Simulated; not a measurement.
**Tuning the hybrid under G0W0: Bi2Te3 (Tellurobismuthite)**

Aim: G0W0 for Bi2Te3 (Tellurobismuthite) as the exact-exchange fraction of the start is raised.

Method: G0W0 on a series of starts, plane waves, PAW.

**The experiments to reproduce.**

- Gap 0.15 eV: experimental band gap, approximate, quoted from earlier work; bulk crystal (quoted in “Free-electron creation at the 60° twin boundary in Bi2Te3”, 2016, pmc:4990697).

- Gap 175 ± 10 meV: direct gap in the mirror planes; Landau level spectroscopy, quoted from earlier work; film (quoted in “Electronic band structure of Sb2Te3”, 2023, arxiv:2312.07402).

- Gap 0.14 eV: indirect optical gap from Tauc plot; FTIR optical absorption; 300 K; ceramic (individual Bi2Te3) (“Metavalently bonded tellurides: the essence of improved thermoelectric performance in elemental Te”, 2024, pmc:11014947).

- Gap 130 meV: fundamental gap, lower end of quoted experimental range; earlier experiments; bulk crystal (quoted in “Bulk Band Structure of Bi2Te3”, 2014, arxiv:1403.3050).

- Gap 145 meV: indirect bulk gap, separation between bulk valence band and bulk conduction band from ARPES; ARPES (He I, 21.2 eV); 300 K; film (10 quintuple layer MBE film, air-exposed for 5 min so that the conduction band is occupied) on BaF2 (111) (“Intrinsic conduction through topological surface states of insulating Bi2Te3 epitaxial thin films”, 2014, arxiv:1410.1356).

This is a selection; 1 further report is not listed.

## Step 1: The structure

Symmetry: R-3m, No. 166, trigonal system. The conventional cell has a = 4.386 Å, b = 4.386 Å, c = 30.497 Å, α = 90.00°, β = 90.00°, γ = 120.00°. Bi has 6 Te at 3.07 to 3.25 Å nearest. Te has 6 Bi at 3.25 Å nearest. Te has 3 Bi at 3.07 Å nearest. Farther neighbours and most contacts between anions are not listed.

The cell and positions come from the Crystallography Open Database and are kept as given unless a step says otherwise. Spin-orbit coupling is left out unless a step names it.

## Step 2: Start PBE

G0W0 replaces the xc potential by the self-energy, built once from these orbitals. Only a window of levels is corrected, while the sums run over the empty bands that the input names. This step takes PAW set soft_1 files.

This step: G0W0 on PBE, plane waves, PAW; PAW set soft_1.

File input.yaml:

```yaml
crystal:
  lattice:
    - [2.193, 1.2661291403, 10.1656666667]
    - [-2.193, 1.2661291403, 10.1656666667]
    - [0.0, -2.5322582807, 10.1656666667]
  atoms:
    - { symbol: Bi, position: [0.4, 0.4, 0.4] }
    - { symbol: Bi, position: [0.6, 0.6, 0.6] }
    - { symbol: Te, position: [0.0, 0.0, 0.0] }
    - { symbol: Te, position: [0.2095, 0.2095, 0.2095] }
    - { symbol: Te, position: [0.7905, 0.7905, 0.7905] }
kpoints:
  mp_grid: { grid: [4, 4, 4] }
hamiltonian:
  xc: pbe
  pseudopotentials: { kind: paw, paw: { folder: soft_1 } }
scf:
  occupations: { method: fixed }
gw:
  n_empty_bands: 706
  ecut_chi: 150.0
  qp_bands: [v2, c2]
  qp_kpoints: band_edges
  screening: { model: contour_deformation }
```

The run is started by

```console
$ dft run input.yaml --threads 3 --pin off --max-ram 92160MiB --backend cuda --events-out ev --progress --plain --runs-dir out --devices 1 --max-vram 13GiB
```

Numbers of over 12 decimals in the logs are rounded to 6 here.

Log:

```text
GPUs: using 1 of 1 available (devices: 1).
Engine: dft, x86_64-unknown-linux-gnu
Pseudopotentials: kind: paw
Pseudopotential: Bi, paw, valence charge 15, recommended cutoff 420 eV (normal), soft_1/Bi.paw
Pseudopotential: Te, paw, valence charge 16, recommended cutoff 420 eV (normal), soft_1/Te.paw
Functional definition: PBE
  parameter kappa = 0.804
  parameter beta = 0.066725
  exchange = pbe_x(kappa = kappa, mu = beta*pi^2/3)
  correlation = pbe_c(beta = beta)
device memory: the entry about to start is reckoned to put 4.8 GiB on a device that reports 62.1 GiB free (of which the cap on the GPU budget leaves the run 13.0 GiB)
GPU FFT provider: cuFFT
GPU libraries: cuBLAS 13.8.2, cuFFT 12.4.0, cuSOLVER 12.3.4
Crystal: 5 atoms, lattice volume = 169.357 Å³
Basis set: ecut = 420 eV, 3345 PW (Γ)
Bands: 47, of which v1, the nominal top of the filled ones, is band 39 counted from 1 (38 counted from 0)
Symmetry: 12 space group operations
Space group: R-3m (ITA 166), of the structure as read, at distance tolerance 5.5e-5 Å
k-points: 13 of 64
Non-local potential: Bi, projectors of the file, l = 0: 2, l = 1: 2, l = 2: 2, l = 3: 1
Non-local potential: Te, projectors of the file, l = 0: 2, l = 1: 2, l = 2: 2, l = 3: 1
PAW form: soft (Blöchl's): semilocal exchange-correlation on the pseudo side does not see the compensation charge
PAW one-centre angular grid: Bi, 590 points (default); XC on 64 Gauss nodes
PAW one-centre angular grid: Te, 590 points (default); XC on 64 Gauss nodes
Initial density: superposition of atomic densities (chi_scale 0.1, normalization cell, long waves kept (reshape's long-wave potential 0.06 eV rms))
Initial wavefunctions: pseudopotential atomic-orbital guess
GPU buffer pool allocated for 373248 grid points (all kernels)
GPU transforms: local potential and band sums: pruned to the plane-wave sphere, on 72×72×72
Functional: x = pbe(κ = 0.804, μ = 0.219515), c = pbe(β = 0.066725)
SCF iter   1: F=—  HF=-45739.874483 eV  |F-HF|=—  |Δ(HF+E_count)|=         —  Δρ=1.54e-2  dr2=6.64e-1  ethr=3.10e-3  ⟨swp⟩=5.0  Hψ=2043  notcnv=0  defer=69
preconditioner: auto → Resta (q_TF=auto, 2.398 Å⁻¹)  ε∞=4.2  [insulator: Δε(μ)=0.339 eV  Ē_g=8.486 eV  n_scr=42 (ndim 8)  ℏωp=15.1 eV  f_vac=0.006  ε∞_Penn≈4.2]
SCF iter   2: F=—  HF=-45739.777419 eV  |F-HF|=—  |Δ(HF+E_count)|=   9.71e-2  Δρ=8.41e-3  dr2=1.54e-1  ethr=8.52e-4  ⟨swp⟩=2.5  Hψ=755  notcnv=0  defer=73
SCF iter   3: F=—  HF=-45739.766654 eV  |F-HF|=—  |Δ(HF+E_count)|=   1.08e-2  Δρ=1.92e-3  dr2=9.87e-3  ethr=1.97e-4  ⟨swp⟩=3.0  Hψ=768  notcnv=0  defer=75
SCF iter   4: F=—  HF=-45739.768876 eV  |F-HF|=—  |Δ(HF+E_count)|=   2.22e-3  Δρ=8.87e-4  dr2=9.97e-3  ethr=1.27e-5  ⟨swp⟩=3.0  Hψ=976  notcnv=0  defer=75
SCF iter   5: F=—  HF=-45739.768169 eV  |F-HF|=—  |Δ(HF+E_count)|=   7.07e-4  Δρ=2.18e-4  dr2=1.45e-4  ethr=1.27e-5  ⟨swp⟩=3.0  Hψ=683  notcnv=0  defer=75
SCF iter   6: F=—  HF=-45739.768268 eV  |F-HF|=—  |Δ(HF+E_count)|=   9.95e-5  Δρ=8.25e-5  dr2=1.84e-5  ethr=1.86e-7  ⟨swp⟩=2.0  Hψ=720  notcnv=0  defer=75
SCF iter   7: F=—  HF=-45739.768293 eV  |F-HF|=—  |Δ(HF+E_count)|=   2.47e-5  Δρ=2.06e-5  dr2=9.90e-7  ethr=2.35e-8  ⟨swp⟩=2.0  Hψ=793  notcnv=0  defer=55
SCF iter   8: F=-45739.768295 eV  HF=-45739.768295 eV  |F-HF|=7.74e-8  |Δ(HF+E_count)|=   1.69e-6  Δρ=5.78e-6  dr2=7.98e-8  ethr=1.28e-10  ⟨swp⟩=12.1  Hψ=3287  notcnv=0
SCF 1 converged in 8 iterations: F = -45739.768295 eV  dr2 = 7.98e-8
[...]
device memory: the entry about to start is reckoned to put 5.8 GiB (of the 5.9 GiB reckoned in all, the device holds 0.1 GiB already) on a device that reports 60.5 GiB free (of which the cap on the GPU budget leaves the run 13.0 GiB)
NSCF: frozen V_eff on 13 k-points
[...]
device memory: the entry about to start is reckoned to put 6.5 GiB on a device that reports 58.8 GiB free (of which the cap on the GPU budget leaves the run 13.0 GiB)
[...]
NSCF: frozen V_eff on 1 k-points
device memory: the entry about to start is reckoned to put 1.4 GiB on a device that reports 55.3 GiB free (of which the cap on the GPU budget leaves the run 13.0 GiB)
NSCF: frozen V_eff on 1 k-points
SCF converged after 8 iterations
Free energy (F): -45739.768295 eV
Harris-Foulkes:  -45739.768295 eV  (|F-HF|=7.74e-8)
Internal energy: -45739.768295 eV  (E = F + TS)
E sigma→0 (E₀):  -45739.768295 eV
Fermi energy:    9.316916 eV
--- Per-component energies (eV) ---
  E_band       = -990.747338
  E_kinetic    = 1020.882691
  E_local      = -7563.862564  (includes V_loc(G=0)·N_el)
  E_nonlocal   = 1014.231012
  E_hartree    = 3438.810607
  E_xc         = -671.627250
  E_vxc        = -568.814340  (∫ρ·V_xc dr)
  E_paw        = -35336.179786  (= ΣΔE_a)
  E_vpaw       = -1770.800430  (= ΣTr[D̂ρ^β])
  E_aug_tail   = 0.000666  (compensation charges beyond the density's cutoff)
  E_ewald      = -7642.023672
  E_smearing   = -0.000000  (= −TS)
  E_closure    = -0.000000  (closes the sum)
  Σ components = -45739.768295   (vs F -45739.768295, Δ=0.00e0)
--- Band table (eV; the first three rows and the last of 13) ---
  k-point 0: bands = [... 35 lower, 7.6126, 8.4550, 8.4550, 9.3169, 9.6167, 9.9727, 9.9727, 11.2924, ... 4 higher]
  k-point 1: bands = [... 35 lower, 7.2963, 8.3398, 8.4425, 8.7022, 10.3398, 10.7489, 10.7844, 11.8358, ... 4 higher]
  k-point 2: bands = [... 35 lower, 6.4119, 6.9060, 8.4054, 8.8091, 9.8993, 10.3783, 12.0689, 12.1063, ... 4 higher]
  k-point 12: bands = [... 35 lower, 7.9080, 8.1646, 8.1646, 8.8790, 10.1642, 10.4551, 10.4551, 10.9663, ... 4 higher]
--- G₀W₀: contour deformation, 8 samples at zero and on the imaginary axis and 1 off it, 64 q-points, 706 empty bands' worth ---
  eigenvalues of the whole cell's RPA ε∞ on this k-mesh (on a slab, of 1 + 4πα/V) = 47.1941, 47.1941, 53.8237; static W/v taken at q = 0 is 0.022348
  bands read: the sum over 745 bands ends inside a degenerate multiplet in 3 slots, whose members it reads at an even weight; the widest, k=0: bands 745 to 746 (counted from 1) at 1/2 each
  gw.qp_kpoints: band_edges: 8 of 13 stored k-points solved, in 1 pass; an edge of the gap read off the rows below is read off those points alone
    valence top: of the k-points left out ik 1 came nearest to being solved in a further pass, in band 39 (counted from 1, as in the quasiparticle table): it holds the edge there only if its correction is more favourable than any solved in that band by at least 0.582 eV; those differ by 0.106 eV
    conduction bottom: of the k-points left out ik 1 came nearest to being solved in a further pass, in band 40 (counted from 1, as in the quasiparticle table): it holds the edge there only if its correction is more favourable than any solved in that band by at least 0.693 eV; those differ by 0.061 eV
    ik  band        ε_KS         Σx   Σc(E_QP)       V_xc       Z   E_QP_lin       E_QP  E_QP is
     0    38      8.4550   -15.3287     1.0069   -13.8791  0.7387     8.0014     8.0122  root
     0    39      9.3169   -14.6089    -0.0838   -14.3351  0.7524     8.9517     8.9593  root
     0    40      9.6167   -10.0407    -2.9558   -12.8400  0.7702     9.4603     9.4602  root
     0    41      9.9727   -10.0287    -3.0182   -12.8814  0.7589     9.8075     9.8072  root
     2    38      8.4054   -15.2978     1.0021   -13.8482  0.7385     7.9483     7.9580  root
     2    39      8.8091   -14.7722     0.3380   -14.0387  0.7493     8.4055     8.4135  root
     2    40      9.8993    -9.8149    -3.0660   -12.7275  0.7686     9.7461     9.7459  root
     2    41     10.3783    -9.9731    -3.0988   -12.9154  0.7569    10.2223    10.2219  root
     5    38      7.5400   -14.3979     1.1462   -12.8404  0.7309     7.1191     7.1287  root
     5    39      8.8411   -15.2373     0.5335   -14.2979  0.7479     8.4269     8.4352  root
     5    40     10.4699   -10.2078    -3.2428   -13.3253  0.7586    10.3447    10.3445  root
     5    41     11.6112   -10.7155    -3.6714   -14.2608  0.7368    11.4858    11.4851  root
     6    38      7.7717   -15.1170     1.4492   -13.2276  0.7156     7.3280     7.3316  root
     6    39      8.3608   -14.8934     0.7305   -13.7321  0.7427     7.9207     7.9299  root
[...]
11    41     10.4973    -9.8877    -3.1435   -12.8780  0.7605    10.3444    10.3441  root
    12    38      8.1646   -15.2925     1.2324   -13.6259  0.7279     7.7206     7.7304  root
    12    39      8.8790   -14.5539     0.2009   -14.0207  0.7482     8.5373     8.5466  root
    12    40     10.1642   -10.2117    -3.1941   -13.2288  0.7496     9.9877     9.9871  root
    12    41     10.4551   -10.2371    -3.2544   -13.3324  0.7444    10.2962    10.2960  root
```

It took 79 s on 1 × NVIDIA H100 80GB HBM3 (shared by 6 runs) with 3 threads of AMD EPYC 7R13 (Zen 3), shared host; peak memory 2.8 GiB; 2.2 min of CPU time.

Numbers from this step:

```yaml
bands_summed: 745
rpa_eps_infinity_on_this_mesh_eigenvalues: 47.19, 47.19, 53.82
plane_waves_in_the_screening_matrix: 729
q_points_in_the_mesh: 64
g0w0_gap_on_the_mesh: 0.5008 eV
k_of_the_valence_top: 0, 0, 0
k_of_the_conduction_bottom: 0, 0, 0
starting_gap_on_the_mesh: 0.2997 eV
z_at_the_valence_top: 0.7524
z_at_the_conduction_bottom: 0.7702
least_direct_g0w0_gap_on_the_computed_points: 0.5008 eV
```

The gap on the mesh goes from 0.30 eV to 0.50 eV, a correction of +0.20 eV. Between the two edge states, bare exchange in place of the xc potential would open the gap by 3.07 eV, and correlation takes back 2.87 eV.

## Step 3: Start PBE with 10 % screened exact exchange

The share of exact exchange in the start is moved, to follow start and result together. These starts are built on PBE, whatever the semilocal base run was.

This step: G0W0 on PBE, screened, (fraction 0.1, omega 0.2078 1/A), plane waves, PAW; PAW set soft_1.

input.yaml: that of step 2 with these lines changed.

```diff
@@ -14,3 +14,6 @@
 hamiltonian:
-  xc: pbe
+  xc:
+    exchange: pbe
+    correlation: pbe
+    exx: { coeff: 0.1, omega: 0.2078 }
   pseudopotentials: { kind: paw, paw: { folder: soft_1 } }
```

Log:

```text
GPUs: using 1 of 1 available (devices: 1).
[...]
davidson cushion auto → on  (no smearing: the cushion is to keep the highest requested band from converging to the state above it; pin scf.eigensolver.cushion to override)
[...]
GPU FFT provider: cuFFT
GPU libraries: cuBLAS 13.8.2, cuFFT 12.4.0, cuSOLVER 12.3.4
Crystal: 5 atoms, lattice volume = 169.357 Å³
Basis set: ecut = 420 eV, 3345 PW (Γ)
Bands: 47, of which v1, the nominal top of the filled ones, is band 39 counted from 1 (38 counted from 0)
Symmetry: 12 space group operations
[...]
k-points: 13 of 64
[...]
GPU buffer pool allocated for 373248 grid points (all kernels)
[...]
iter 1 solved again at ethr=8.53e-4 eV; its pass at ethr=1.00e-1 eV (dr2=6.65e-1 eV) is discarded
[...]
SCF iter   9: F=-45739.768741 eV  HF=-45739.768749 eV  |F-HF|=7.48e-6  |Δ(HF+E_count)|=   3.07e-6  Δρ=7.96e-5  dr2=7.18e-6  ethr=2.16e-8  ⟨swp⟩=4.0  Hψ=1898  notcnv=0
[...]
0    38      8.2895   -15.3364     0.9911   -14.0120  0.7471     7.9552     7.9562  root
     0    39      9.2249   -14.6802    -0.0220   -14.4068  0.7605     8.9293     8.9296  root
     0    40      9.6499    -9.8862    -3.0382   -12.7583  0.7771     9.4840     9.4837  root
     0    41      9.9816    -9.9355    -3.0315   -12.8056  0.7667     9.8205     9.8202  root
     2    38      8.2368   -15.3041     0.9839   -13.9855  0.7476     7.9012     7.9021  root
     2    39      8.6868   -14.7958     0.3431   -14.1400  0.7576     8.3736     8.3741  root
     2    40      9.9314    -9.7101    -3.0946   -12.6411  0.7755     9.7681     9.7678  root
     2    41     10.4037    -9.8830    -3.1032   -12.8250  0.7660    10.2427    10.2424  root
[...]
12    38      7.9918   -15.2984     1.2007   -13.7782  0.7384     7.6708     7.6723  root
    12    39      8.7912   -14.6548     0.2276   -14.1489  0.7566     8.5121     8.5129  root
    12    40     10.1893   -10.0379    -3.2340   -13.0952  0.7585    10.0134    10.0126  root
    12    41     10.4791   -10.1397    -3.2539   -13.2295  0.7514    10.3162    10.3151  root
[key lines of the parts left out:]
Free energy (F): -45747.887427 eV
Fermi energy:    9.224945 eV
```

It took 3 min on 1 × NVIDIA H100 80GB HBM3 (shared by 6 runs) with 3 threads; peak memory 3.5 GiB.

This step gave:

```
bands summed                                 : 745
RPA ε∞ on this mesh (eigenvalues)            : 36.91, 38.78, 38.78
plane waves in the screening matrix          : 729
q-points in the mesh                         : 64
G0W0 gap on the mesh                         : 0.5541 eV
k of the valence top                         : 0, 0, 0
k of the conduction bottom                   : 0, 0, 0
starting gap on the mesh                     : 0.4249 eV
Z at the valence top                         : 0.7605
Z at the conduction bottom                   : 0.7771
least direct G0W0 gap on the computed points : 0.5541 eV
```

Against the run with 4×4×4 mesh, 706 empty bands, screening to 150 eV, PAW set soft_1 files on PBE, the gap moves by +0.05 eV, while the start moved by +0.13 eV.

## Step 4: Start PBE with 20 % screened exact exchange

This step: G0W0 on PBE, screened, (fraction 0.2, omega 0.2078 1/A), plane waves, PAW; PAW set soft_1.

input.yaml: that of step 3 with these lines changed.

```diff
@@ -17,3 +17,3 @@
     correlation: pbe
-    exx: { coeff: 0.1, omega: 0.2078 }
+    exx: { coeff: 0.2, omega: 0.2078 }
   pseudopotentials: { kind: paw, paw: { folder: soft_1 } }
```

Log:

```text
GPUs: using 1 of 1 available (devices: 1).
[...]
GPU FFT provider: cuFFT
GPU libraries: cuBLAS 13.8.2, cuFFT 12.4.0, cuSOLVER 12.3.4
Crystal: 5 atoms, lattice volume = 169.357 Å³
Basis set: ecut = 420 eV, 3345 PW (Γ)
Bands: 47, of which v1, the nominal top of the filled ones, is band 39 counted from 1 (38 counted from 0)
Symmetry: 12 space group operations
[...]
k-points: 13 of 64
[...]
2    40      9.9709    -9.6051    -3.1195   -12.5464  0.7826     9.7931     9.7927  root
     2    41     10.4338    -9.7932    -3.1054   -12.7303  0.7733    10.2659    10.2655  root
[...]
12    38      7.8147   -15.3051     1.1777   -13.9373  0.7484     7.6236     7.6246  root
    12    39      8.6990   -14.7540     0.2624   -14.2832  0.7653     8.4897     8.4906  root
    12    40     10.2218    -9.8656    -3.2706   -12.9526  0.7688    10.0390    10.0383  root
    12    41     10.5077   -10.0422    -3.2516   -13.1222  0.7635    10.3367    10.3360  root
[key lines of the parts left out:]
Free energy (F): -45756.048596 eV
Fermi energy:    9.126695 eV
```

Wall time 3.8 min (1 × NVIDIA H100 80GB HBM3 (shared by 6 runs) with 3 threads); peak memory 3.5 GiB; 5.1 min of CPU time.

This step gave:

| Item | Value |
| --- | --- |
| bands summed | 745 |
| RPA ε∞ on this mesh (eigenvalues) | 28.54, 32.39, 32.39 |
| plane waves in the screening matrix | 729 |
| G0W0 gap on the mesh | 0.6048 eV |
| k of the valence top | 0, 0, 0 |
| k of the conduction bottom | 0, 0, 0 |
| starting gap on the mesh | 0.5667 eV |
| least direct G0W0 gap on the computed points | 0.6048 eV |

Against the run with 4×4×4 mesh, 706 empty bands, screening to 150 eV, PAW set soft_1 files on PBE with 10 % screened exact exchange, the gap moves by +0.05 eV, while the start moved by +0.14 eV.

## Step 5: Start PBE with 30 % screened exact exchange

This step: G0W0 on PBE, screened, (fraction 0.3, omega 0.2078 1/A), plane waves, PAW; PAW set soft_1.

input.yaml: that of step 4 with these lines changed.

```diff
@@ -17,3 +17,3 @@
     correlation: pbe
-    exx: { coeff: 0.2, omega: 0.2078 }
+    exx: { coeff: 0.3, omega: 0.2078 }
   pseudopotentials: { kind: paw, paw: { folder: soft_1 } }
```

Log:

```text
GPUs: using 1 of 1 available (devices: 1).
[...]
GPU FFT provider: cuFFT
GPU libraries: cuBLAS 13.8.2, cuFFT 12.4.0, cuSOLVER 12.3.4
Crystal: 5 atoms, lattice volume = 169.357 Å³
Basis set: ecut = 420 eV, 3345 PW (Γ)
Bands: 47, of which v1, the nominal top of the filled ones, is band 39 counted from 1 (38 counted from 0)
Symmetry: 12 space group operations
[...]
k-points: 13 of 64
[...]
2    40     10.0178    -9.5001    -3.1406   -12.4436  0.7897     9.8212     9.8208  root
     2    41     10.4688    -9.7035    -3.1057   -12.6316  0.7811    10.2917    10.2912  root
[...]
12    38      7.6328   -15.3128     1.1550   -14.1034  0.7573     7.5783     7.5784  root
    12    39      8.6018   -14.8491     0.2947   -14.4230  0.7733     8.4702     8.4704  root
    12    40     10.2620    -9.6970    -3.3026   -12.8018  0.7784    10.0649    10.0643  root
    12    41     10.5409    -9.9447    -3.2476   -13.0103  0.7728    10.3596    10.3590  root
[key lines of the parts left out:]
Free energy (F): -45764.251629 eV
Fermi energy:    9.022336 eV
```

Elapsed: 3 min, on 1 × NVIDIA H100 80GB HBM3 (shared by 6 runs) with 3 threads; peak memory 3.4 GiB; 3.9 min of CPU time.

Numbers from this step:

- bands summed: 745
- RPA ε∞ on this mesh (eigenvalues): 23.38, 27.43, 27.43
- plane waves in the screening matrix: 729
- G0W0 gap on the mesh: 0.6608 eV
- k of the valence top: 0, 0, 0
- k of the conduction bottom: 0, 0, 0
- starting gap on the mesh: 0.7245 eV
- least direct G0W0 gap on the computed points: 0.6608 eV

Against the run with 4×4×4 mesh, 706 empty bands, screening to 150 eV, PAW set soft_1 files on PBE with 20 % screened exact exchange, the gap moves by +0.06 eV, while the start moved by +0.16 eV.

(Continued in part 2 of 2.)

[Paths, hosts, dates, memory and timing lines, banners, echoed tables and standing remarks are left out of the program output.]

[Logs are printed without paths, hosts, clocks, repeated set-up lines and the standing remarks that a program may print on its own settings, such as how far it seeks lower states.]

[Runs of the session that timed out or met a known fault of the program may be left out.]

[Cells called generated may have been cut or substituted from an entry of the Crystallography Open Database or the Materials Project.]

[Hosts, paths, dates, database ids (printed as entryN), source tags and the programs' standing remarks are cut or masked in the printed files.]
